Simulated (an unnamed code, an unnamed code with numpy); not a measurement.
## Band extrema and thermoelectric coefficients of SiO2

How do electrons and holes move in SiO2? Find the band edges, their curvature and the transport coefficients against doping.

Program: the unnamed code. Level of theory: DFT PBEsol, scalar-relativistic, plane waves, PAW; PAW set soft_1. Results are calculated unless marked as measured.

**1. Set-up**

Symmetry: I2_12_12_1, No. 24, orthorhombic system. Conventional cell: a = 4.249 Å, b = 4.665 Å, c = 15.514 Å, α = 90.00°, β = 90.00°, γ = 90.00°. Si has 4 O at 1.64 to 1.67 Å nearest. Nearest to Si lie 4 O at 1.63 to 1.65 Å. O has 2 Si at 1.64 to 1.65 Å nearest. Nearest to O lie 2 Si at 1.67 Å. Nearest to O lie 2 Si at 1.63 Å. Farther neighbours and most contacts between anions are not listed.

**2. A first look on a coarse mesh**

A cheap first run: it tells metal from semiconductor and sets the mesh and the occupations of what follows.

The input, input.yaml:

```yaml
crystal:
  lattice:
    - [-2.124666, 2.332455, 7.757171]
    - [2.124666, -2.332455, 7.757171]
    - [2.124666, 2.332455, -7.757171]
  atoms:
    - { symbol: Si, position: [0.187006, 0.937006, 0.25] }
    - { symbol: Si, position: [0.440067, 0.190067, 0.25] }
    - { symbol: Si, position: [0.059933, 0.309933, 0.75] }
    - { symbol: Si, position: [0.312994, 0.562994, 0.75] }
    - { symbol: O, position: [0.287782, 0.108271, 0.655058] }
    - { symbol: O, position: [0.212218, 0.867276, 0.820489] }
    - { symbol: O, position: [0.546787, 0.391729, 0.679511] }
    - { symbol: O, position: [0.071472, 0.25, 0.321472] }
    - { symbol: O, position: [0.75, 0.092787, 0.342787] }
    - { symbol: O, position: [0.25, 0.407213, 0.157213] }
    - { symbol: O, position: [0.428528, 0.75, 0.178528] }
    - { symbol: O, position: [0.953213, 0.632724, 0.844942] }
kpoints:
  mp_grid: { grid: [6, 6, 6] }
hamiltonian:
  xc: pbesol
  pseudopotentials: { kind: paw, paw: { folder: soft_1 }, xc_functional: pbe }
scf:
  occupations: { method: gaussian, width: 0.1 }
output:
  forces: true
  stress: true
  eigenvalues: true
basis:
  ecutwfc: 600.0
```

On the command line:

```console
$ dft run input.yaml --threads 4 --pin off --max-ram 16384MiB --backend cpu --events-out ev --progress --plain --runs-dir out
```

The runs that follow: relaxation; tighter thresholds; bands over the whole zone; locating the extrema; effective masses; boltzmann transport at constant relaxation time.

Before running: what should come out for the gap?

SiO2 has an indirect gap of 5.29 eV at this level, from R to Γ, with conductivity masses of 0.50 mₑ (from the curvature) for electrons and 6.8 mₑ for holes. At 1e20 cm⁻³ and 300 K the power factor over τ is larger for holes, by a factor of 1.8; equal relaxation times are assumed, which favours heavy bands. Between 1e17 and 1e18 cm⁻³ the Seebeck coefficient of holes falls by 198 µV/K, the (k/e) ln 10 = 198 µV/K a decade of a non-degenerate gas.

```
gap                                                      : 5.290 eV, indirect
valence-band maximum                                     : R
conduction-band minimum                                  : Γ
electron masses (mₑ)                                     : 0.457, 0.47, 0.587
hole masses (mₑ)                                         : 2.94, 12.8, 42.2
hole valleys                                             : 2
Seebeck coefficient at 300 K, n-type 1e19 cm⁻³ (x, y, z) : -216, -216, -215 µV/K
Seebeck coefficient at 300 K, p-type 1e19 cm⁻³ (x, y, z) : 646, 660, 638 µV/K
```

At 300 K and 1e18 cm⁻³ the holes give a Lorenz number of 0.94e-8 V²/K², against 1.86e-8 for one parabolic band: bands that are flat along one direction or narrow against kT pull it down (1.49e-8 in two dimensions). Holes this heavy tend to trap themselves as small polarons, for which band transport fails. Semilocal functionals usually give gaps that are too small, and light masses that are too light along with them. The PAW files were made for PBE, whichever functional acts on the valence electrons.

Measured cost of this study's runs, whether or not they are used above (unnamed code, PBEsol, SiO2, 12 atoms, k-mesh 6×6×6, cutoff 600 eV), all on 4 threads of Arm Neoverse V1, shared host:

| run | dense mesh | runs | wall time |
| --- | --- | --- | --- |
| SCF | – | 1 | 12 s |
| cell relaxation | – | 2 | 47 to 74 s each |
| SCF, dense-mesh levels and bands, from a saved state | 8×8×8 | 1 | 56 s |
| SCF and states at listed k-points, from a saved state | – | 2 | 18 to 65 s each |

Each time is that of one step. Some steps read the files of earlier runs, which need not all be listed here.

[Launcher and loader lines and one remark on files are left out of these logs.]

[Logs are printed without paths, hosts, clocks, repeated set-up lines and the standing remarks that a program may print on its own settings, such as how far it seeks lower states.]

[Hosts, paths, dates, database ids (printed as entryN), source tags and the programs' standing remarks are cut or masked in the printed files.]
